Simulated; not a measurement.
# Phonons of Ag3SI (Pm-3m) against volume, part 2 of 2

Does Ag3SI (Pm-3m) expand much on heating, by its phonons?

DFT PBEsol, scalar-relativistic, plane waves, PAW; PAW set soft_1.

So far, highest frequency on the path or at a solved wavevector (cm⁻¹): step 2 (response at finite wavevector) 312.

## 4. Phonons at the other volume, volume ratio 0.97

The phonons are repeated at this volume on the same k and q meshes.

Contents of input.yaml:

```yaml
crystal:
  lattice:
    - [4.8202005314, 0.0, 0.0]
    - [0.0, 4.8202005314, 0.0]
    - [0.0, 0.0, 4.8202005314]
  atoms:
    - { symbol: Ag, position: [0.5, 0.5, 0.0] }
    - { symbol: Ag, position: [0.0, 0.5, 0.5] }
    - { symbol: Ag, position: [0.5, 0.0, 0.5] }
    - { symbol: S, position: [0.5, 0.5, 0.5] }
    - { symbol: I, position: [0.0, 0.0, 0.0] }
kpoints:
  mp_grid: { grid: [8, 8, 8] }
hamiltonian:
  xc: pbesol
  pseudopotentials: { kind: paw, paw: { folder: soft_1 }, xc_functional: pbe }
scf:
  occupations: { method: fixed }
output:
  eigenvalues: true
phonons:
  method: dfpt
  dielectric: true
  rigid_motions: translations
  qmesh: [2, 2, 2]
  temperatures: { t_max: 1000, t_step: 50 }
  qpath:
    path:
      - [[0.0, 0.0, 0.0], [0.0, 0.5, 0.0], [0.5, 0.5, 0.0], [0.0, 0.0, 0.0], [0.5, 0.5, 0.5], [0.0, 0.5, 0.0]]
      - [[0.5, 0.5, 0.5], [0.5, 0.5, 0.0]]
    npoints: 10
```

Started as:

```sh
> dft run input.yaml --threads 4 --pin off --max-ram 10240MiB --backend cpu --events-out ev --progress --plain --runs-dir out
```

Numbers of over 12 decimals in the logs are rounded to 6 here.

Output:

```text
[...]
Crystal: 5 atoms, lattice volume = 111.994 Å³
Basis set: ecut = 420 eV, 2109 PW (Γ), exchange–correlation on 72×72×72 points (8 copies of the dense FFT grid, shifted against one another)
Bands: 48, of which v1, the nominal top of the filled ones, is band 40 counted from 1 (39 counted from 0)
Symmetry: 48 space group operations
k-points: 170 of 512 (irreducible under 2 space group operations, time reversal used)
[...]
SCF iter   1: F=—  HF=-30885.339600 eV  |F-HF|=—  |Δ(HF+E_count)|=         —  Δρ=3.77e-2  dr2=4.26e0  ethr=3.10e-3  ⟨swp⟩=5.0  Hψ=27557  notcnv=0  defer=900
[...]
SCF iter  11: F=-30884.116881 eV  HF=-30884.116881 eV  |F-HF|=5.09e-11  |Δ(HF+E_count)|=  2.55e-11  Δρ=2.27e-7  dr2=5.82e-11  ethr=1.00e-12  ⟨swp⟩=17.3  Hψ=58660  notcnv=0
SCF 1 converged in 11 iterations: F = -30884.116881 eV  dr2 = 5.82e-11
[...]
DFPT response loops at Γ: preconditioner auto → Resta (q_TF=auto, 2.580 Å⁻¹)  ε∞=8.7 (no band partly filled); β = 1.00, the filter's whole step (`scf.mixing.beta` (0.50) is not read by the response loops at its default; to damp them type it under 1.00, their step now; it binds the ground state too); Broyden in place of MSR1
── the response to a field inside a basis, on 8×8×8 k-points: an SCF that follows is theirs, and a resumed run solves both again ──
Bands: 41, of which v1, the nominal top of the filled ones, is band 40 counted from 1 (39 counted from 0)
k-points: 20 of 512
[...]
Eigensolver: Dense (20 Hₖ)
SCF iter   1: F=—  HF=-30884.001095 eV  |F-HF|=—  |Δ(HF+E_count)|=         —  Δρ=3.83e-4  dr2=5.20e-5  ethr=1.00e-1
[...]
SCF iter   5: F=-30884.001111 eV  HF=-30884.001111 eV  |F-HF|=6.00e-10  |Δ(HF+E_count)|=   2.02e-8  Δρ=2.54e-6  dr2=7.87e-9  ethr=2.03e-10
SCF 1 converged in 5 iterations: F = -30884.001111 eV  dr2 = 7.87e-9
[...]
WARN: field response: ε∞ stands inside a basis, on 8×8×8 points; the force constants stand on the 8×8×8 k-mesh, whose period is 13.66 times the interband length at k = (0.0000, -0.5000, -0.5000), direct gap 0.832 eV, under 14: take them and everything formed from them as unconverged, and compare with a denser kpoints.mp_grid
NSCF: frozen V_eff on 35 k-points
[...]
SCF converged after 11 iterations
Free energy (F): -30884.116881 eV
[...]
Internal energy: -30884.116881 eV  (E = F + TS)
E sigma→0 (E₀):  -30884.116881 eV
Fermi energy:    10.965508 eV
[...]
--- Band table (eV; the first three rows and the last of 170) ---
  k-point 0: bands = [... 36 lower, 7.9908, 9.1272, 9.1272, 9.1272, 11.7635, 12.8766, 12.8766, 18.4999, ... 4 higher]
  k-point 1: bands = [... 36 lower, 8.0349, 9.1429, 9.2188, 9.2188, 12.1780, 12.9312, 13.1687, 17.5981, ... 4 higher]
  k-point 2: bands = [... 36 lower, 8.3195, 9.1702, 9.4146, 9.4146, 13.0931, 13.0935, 14.0063, 16.4225, ... 4 higher]
  k-point 169: bands = [... 36 lower, 7.9126, 9.8314, 9.8314, 9.8314, 15.8742, 15.8742, 15.8742, 16.3996, ... 4 higher]
--- Phonons (Γ-DFPT): 4 representative perturbations + reference, on 170 of 512 k-points (Σ response iterations 13) ---
  k mesh reduced under 2 symmetry operations, with k and −k counted as one. Each operation leaves every solved perturbation unchanged. A smaller set is not considered because the run solves the response to a homogeneous field
  ASR residual: 1.134e-4 → 0.000e0 eV/Å²; symmetrization residual: 5.700e-6 eV/Å²
  ASR residual per site (eV/Å²): 9.61e-5 9.61e-5 9.61e-5 1.13e-4 9.45e-5
[...]
ε∞ (high-frequency dielectric tensor):
        9.223271     0.000000     0.000000
        0.000000     9.223271     0.000000
        0.000000     0.000000     9.223271
  softest optical mode at Γ: -79.86 cm⁻¹; the repairs (sum rule, projections) moved no ω² at Γ by more than (1.30 cm⁻¹)²
  Born effective charges Z* (e; rows j = field, columns β = displacement):
    site 0:
         1.33755    0.00000    0.00000
         0.00000    1.33755   -0.00000
         0.00000    0.00000    1.17723
    site 1:
         1.17723    0.00000   -0.00000
         0.00000    1.33755    0.00000
         0.00000    0.00000    1.33755
    site 2:
         1.33755   -0.00000    0.00000
        -0.00000    1.17723   -0.00000
         0.00000    0.00000    1.33755
    site 3:
        -1.48375    0.00000    0.00000
        -0.00000   -1.48375    0.00000
         0.00000   -0.00000   -1.48375
    site 4:
        -2.36858   -0.00000    0.00000
        -0.00000   -2.36858   -0.00000
         0.00000    0.00000   -2.36858
  Z* charge neutrality: 4.792e-3 e pre-enforcement
  solved inside a basis spanned on kpoints, on 8×8×8 k-points, its susceptibility summed on 12×12×12: ε∞ is read to err by 3.0e-2, Z* by 2.3e-2 e (field_mesh: kpoints solves on kpoints); Z* is corrected for what the basis lacks
  optical modes at Γ without the LO–TO term, one row a degenerate level:
      ω (cm⁻¹)  modes    IR ((D/Å)²/amu)
        -79.86      3             2.0328
        -52.67      3             0.0000
         37.06      3             4.2819
        326.18      3             4.6828
  optical modes at Γ + LO–TO along q̂ = [1.0000, 0.0000, 0.0000]:
      ω (cm⁻¹)  modes    IR ((D/Å)²/amu)
        -79.86      2             1.3552
        -73.63      1             0.3040
        -52.67      3             0.0000
         37.06      2             2.8546
         68.06      1             1.6728
        326.18      2             3.1219
        331.28      1             1.6890
  optical modes at Γ + LO–TO along q̂ = [0.0000, 1.0000, 0.0000]:
      ω (cm⁻¹)  modes    IR ((D/Å)²/amu)
        -79.86      2             1.3552
        -73.63      1             0.3040
        -52.67      3             0.0000
         37.06      2             2.8546
         68.06      1             1.6728
        326.18      2             3.1219
        331.28      1             1.6890
  optical modes at Γ + LO–TO along q̂ = [0.0000, 0.0000, 1.0000]:
      ω (cm⁻¹)  modes    IR ((D/Å)²/amu)
        -79.86      2             1.3552
        -73.63      1             0.3040
        -52.67      3             0.0000
         37.06      2             2.8546
         68.06      1             1.6728
        326.18      2             3.1219
        331.28      1             1.6890
--- Phonons (arbitrary-q DFPT): 4 irreducible q on the 2×2×2 mesh ---
[...]
interpolated dispersion: 63 rows × 15 modes
[...]
```

Wall time 8.1 min (4 threads of Arm Neoverse V2, shared host); peak memory 3.2 GiB; 32 min of CPU time.

This step gave:

```
sum-rule residual before enforcement                    : 1.13e-4 eV/Å²
miss of the charge sum rule                             : 0.004792 e
estimated error of the dielectric tensor                : 0.03020
estimated error of the Born charges                     : 0.02251 e
lowest frequency on the path                            : -79.86 cm⁻¹
highest frequency on the path or at a solved wavevector : 331.3 cm⁻¹
highest optical mode at the zone centre (no LO-TO term) : 326.2 cm⁻¹
lowest optical zone-centre mode                         : -79.86 cm⁻¹
mean high-frequency dielectric constant                 : 9.223
largest Born charge (third of the trace)                : -2.369 e
top of the zone-centre spectrum with the field          : 331.3 cm⁻¹
lowest mode on the q mesh (acoustic modes at Γ apart)   : -79.86 cm⁻¹
```

Frequencies (cm⁻¹) solved at each irreducible wavevector; negative means imaginary. Frequencies by wavevector, by row:

| q in reciprocal lattice units | star | mode 1 | mode 2 | mode 3 | mode 4 | mode 13 | mode 14 | mode 15 |
| --- | --- | --- | --- | --- | --- | --- | --- | --- |
| 0 0 0 | 1 | -79.9 | -79.9 | -79.9 | -52.7 | 326.2 | 326.2 | 326.2 |
| 0 0 -0.5 | 3 | -69.7 | -69.7 | -50.1 | -42.1 | 284.5 | 328.4 | 328.4 |
| 0 -0.5 -0.5 | 3 | -57.5 | -49.8 | -49.8 | -42.6 | 269.6 | 269.6 | 325.4 |
| -0.5 -0.5 -0.5 | 1 | -41.2 | -41.2 | -41.2 | -36.3 | 275.9 | 275.9 | 275.9 |

The highest optical mode at the zone centre (no LO-TO term) is 326.2 cm⁻¹, +19.7 cm⁻¹ against the base run.

The log warns of the k mesh: “the force constants stand on the 8×8×8 k-mesh, whose period is 13.66 times the interband length at k = (0.0000, -0.5000, -0.5000), direct gap 0.832 eV, under 14: take them and everything formed from them as unconverged”.

## 5. Relaxing at another volume, volume ratio 1.03

The volume is scaled by 1.03 and held; symmetry leaves nothing to relax, so this is a single point. The modes can then be followed against volume.

input.yaml, the sections that differ from step 4:

```yaml
crystal:
  lattice:
    - [4.9176045628, 0.0, 0.0]
    - [0.0, 4.9176045628, 0.0]
    - [0.0, 0.0, 4.9176045628]
  atoms:
    - { symbol: Ag, position: [0.5, 0.5, 0.0] }
    - { symbol: Ag, position: [0.0, 0.5, 0.5] }
    - { symbol: Ag, position: [0.5, 0.0, 0.5] }
    - { symbol: S, position: [0.5, 0.5, 0.5] }
    - { symbol: I, position: [0.0, 0.0, 0.0] }
output:
  forces: true
  stress: true
  eigenvalues: true
# kpoints, hamiltonian, scf: as in step 4
# phonons: removed
```

Output:

```text
[...]
Crystal: 5 atoms, lattice volume = 118.922 Å³
Basis set: ecut = 420 eV, 2325 PW (Γ), exchange–correlation on 72×72×72 points (8 copies of the dense FFT grid, shifted against one another)
Bands: 48, of which v1, the nominal top of the filled ones, is band 40 counted from 1 (39 counted from 0)
Symmetry: 48 space group operations
[...]
k-points: 35 of 512
[...]
k-point 0: bands = [... 36 lower, 7.0743, 8.2355, 8.2355, 8.2355, 10.5074, 11.8473, 11.8473, 17.4120, ... 3 higher]
  k-point 1: bands = [... 36 lower, 7.1322, 8.2033, 8.3131, 8.3131, 10.9266, 11.9003, 12.1245, 16.5323, ... 3 higher]
  k-point 2: bands = [... 36 lower, 7.4086, 8.1747, 8.4797, 8.4797, 11.8298, 12.0554, 12.9059, 15.4045, ... 3 higher]
  k-point 34: bands = [... 36 lower, 7.0080, 8.8258, 8.8258, 8.8258, 14.7557, 14.7557, 14.7557, 15.1091, ... 3 higher]
[key lines of the parts left out:]
SCF converged after 9 iterations
Free energy (F): -30884.119435 eV
Fermi energy:    9.870515 eV
P = ⅓ Tr σ = -1.6023 GPa (-16.023 kbar)
```

It took 2.9 s on 4 threads; peak memory 0.51 GiB; 11 s of CPU time.

This step gave:

```yaml
pressure: -1.602 GPa
gap_on_the_k_mesh: 0.6369 eV
volume_per_atom: 23.78 Å³
direct_gap_on_mesh: 0.9328 eV
```

At this level the gap is 0.64 eV on the k-mesh of the self-consistent run, which can miss the band edges.

## 6. Phonons at the other volume, volume ratio 1.03

The phonons are repeated at this volume on the same k and q meshes.

input.yaml, as its differences from that of step 5:

```diff
@@ -19,4 +19,13 @@
 output:
-  forces: true
-  stress: true
   eigenvalues: true
+phonons:
+  method: dfpt
+  dielectric: true
+  rigid_motions: translations
+  qmesh: [2, 2, 2]
+  temperatures: { t_max: 1000, t_step: 50 }
+  qpath:
+    path:
+      - [[0.0, 0.0, 0.0], [0.0, 0.5, 0.0], [0.5, 0.5, 0.0], [0.0, 0.0, 0.0], [0.5, 0.5, 0.5], [0.0, 0.5, 0.0]]
+      - [[0.5, 0.5, 0.5], [0.5, 0.5, 0.0]]
+    npoints: 10
```

Output:

```text
[...]
Crystal: 5 atoms, lattice volume = 118.922 Å³
Basis set: ecut = 420 eV, 2325 PW (Γ), exchange–correlation on 72×72×72 points (8 copies of the dense FFT grid, shifted against one another)
Bands: 48, of which v1, the nominal top of the filled ones, is band 40 counted from 1 (39 counted from 0)
Symmetry: 48 space group operations
k-points: 170 of 512 (irreducible under 2 space group operations, time reversal used)
[...]
ω (cm⁻¹)  modes    IR ((D/Å)²/amu)
[...]
optical modes at Γ + LO–TO along q̂ = [0.0000, 0.0000, 1.0000]:
      ω (cm⁻¹)  modes    IR ((D/Å)²/amu)
[...]
21.53      2             2.3000
         57.70      1             1.5239
        287.76      2             3.6309
        294.51      1             1.9915
--- Phonons (arbitrary-q DFPT): 4 irreducible q on the 2×2×2 mesh ---
[...]
interpolated dispersion: 63 rows × 15 modes
[...]
[key lines of the parts left out:]
SCF converged after 12 iterations
Free energy (F): -30884.119435 eV
Fermi energy:    9.870530 eV
```

Run time: 8.6 min. Hardware: 4 threads; peak memory 3.3 GiB.

This step gave:

```
sum-rule residual before enforcement                    : 4.36e-5 eV/Å²
miss of the charge sum rule                             : 0.003886 e
estimated error of the dielectric tensor                : 0.02888
estimated error of the Born charges                     : 0.02177 e
lowest frequency on the path                            : -67.07 cm⁻¹
highest frequency on the path or at a solved wavevector : 294.5 cm⁻¹
highest optical mode at the zone centre (no LO-TO term) : 287.8 cm⁻¹
lowest optical zone-centre mode                         : -67.07 cm⁻¹
mean high-frequency dielectric constant                 : 8.684
largest Born charge (third of the trace)                : -2.314 e
top of the zone-centre spectrum with the field          : 294.5 cm⁻¹
lowest mode on the q mesh (acoustic modes at Γ apart)   : -67.07 cm⁻¹
```

The highest optical mode at the zone centre (no LO-TO term) is 287.8 cm⁻¹, -18.7 cm⁻¹ against the base run.

## 7. Grüneisen parameters

The Grüneisen parameter of a mode is minus the logarithmic change of its frequency with volume, −d ln ω / d ln V; weighted by heat capacity it gives the expansion.

This step gave:

- bulk modulus: 59.1 GPa

The phonon branches at the labelled points (cm⁻¹):

| point | branch 1 | branch 2 | branch 3 | branch 4 | branch 12 | branch 13 | branch 14 | branch 15 |
| --- | --- | --- | --- | --- | --- | --- | --- | --- |
| Γ | -73 | -73 | -66 | -51 | 63 | 306 | 306 | 312 |
| halfway | -68 | -68 | -50 | -48 | 93 | 295 | 308 | 308 |
| X | -64 | -64 | -48 | -41 | 153 | 268 | 308 | 308 |
| halfway | -59 | -51 | -47 | -41 | 152 | 260 | 287 | 307 |
| M | -51 | -48 | -48 | -40 | 156 | 253 | 253 | 306 |
| halfway | -64 | -50 | -48 | -48 | 94 | 288 | 292 | 307 |
| Γ | -73 | -73 | -66 | -51 | 63 | 306 | 306 | 312 |
| halfway | -47 | -47 | -46 | -42 | 98 | 287 | 287 | 291 |
| R | -38 | -38 | -38 | -37 | 159 | 259 | 259 | 259 |
| halfway | -46 | -45 | -44 | -42 | 152 | 258 | 286 | 288 |
| X | -64 | -64 | -48 | -41 | 153 | 268 | 308 | 308 |
| jump to R | -38 | -38 | -38 | -37 | 159 | 259 | 259 | 259 |
| halfway | -43 | -43 | -39 | -38 | 156 | 256 | 256 | 287 |
| M | -51 | -48 | -48 | -40 | 156 | 253 | 253 | 306 |

The same for volume x 0.97:

```
point  branch 1  branch 2  branch 3  branch 4  branch 12  branch 13  branch 14  branch 15
    Γ       -80       -80       -74       -53         68        326        326        331
    X       -70       -70       -50       -42        163        284        328        328
    M       -58       -50       -50       -43        166        270        270        325
    Γ       -80       -80       -74       -53         68        326        326        331
    R       -41       -41       -41       -36        169        276        276        276
    X       -70       -70       -50       -42        163        284        328        328
    R       -41       -41       -41       -36        169        276        276        276
    M       -58       -50       -50       -43        166        270        270        325
```

The same for volume x 1.03:

```
point  branch 1  branch 2  branch 3  branch 4  branch 12  branch 13  branch 14  branch 15
    Γ       -67       -67       -59       -49         58        288        288        294
    X       -58       -58       -46       -40        144        252        290        290
    M       -48       -48       -46       -38        146        237        237        287
    Γ       -67       -67       -59       -49         58        288        288        294
    R       -39       -39       -39       -36        149        243        243        243
    X       -58       -58       -46       -40        144        252        290        290
    R       -39       -39       -39       -36        149        243        243        243
    M       -48       -48       -46       -38        146        237        237        287
```

## 8. Outcome

```
bulk modulus              : 59.1 GPa
gap deformation potential : -2.68 eV
```

No expansion is given, because modes are imaginary at one volume or more. Without the field, the highest optical mode at Γ goes from 326 to 288 cm⁻¹ as the cell grows, a Grüneisen parameter of 2.09. Branches are matched by rank, so values near crossings are rough. With the field response the log warns that the k mesh is coarse for the force constants too, so the frequencies may not be converged. Spin-orbit coupling is left out, which can matter for the heavy elements here. The PAW files were made for PBE and serve the other functionals too.

[Logs are printed without paths, hosts, clocks, repeated set-up lines and the standing remarks that a program may print on its own settings, such as how far it seeks lower states.]

[Hosts, paths, dates, database ids (printed as entryN), source tags and the programs' standing remarks are cut or masked in the printed files.]
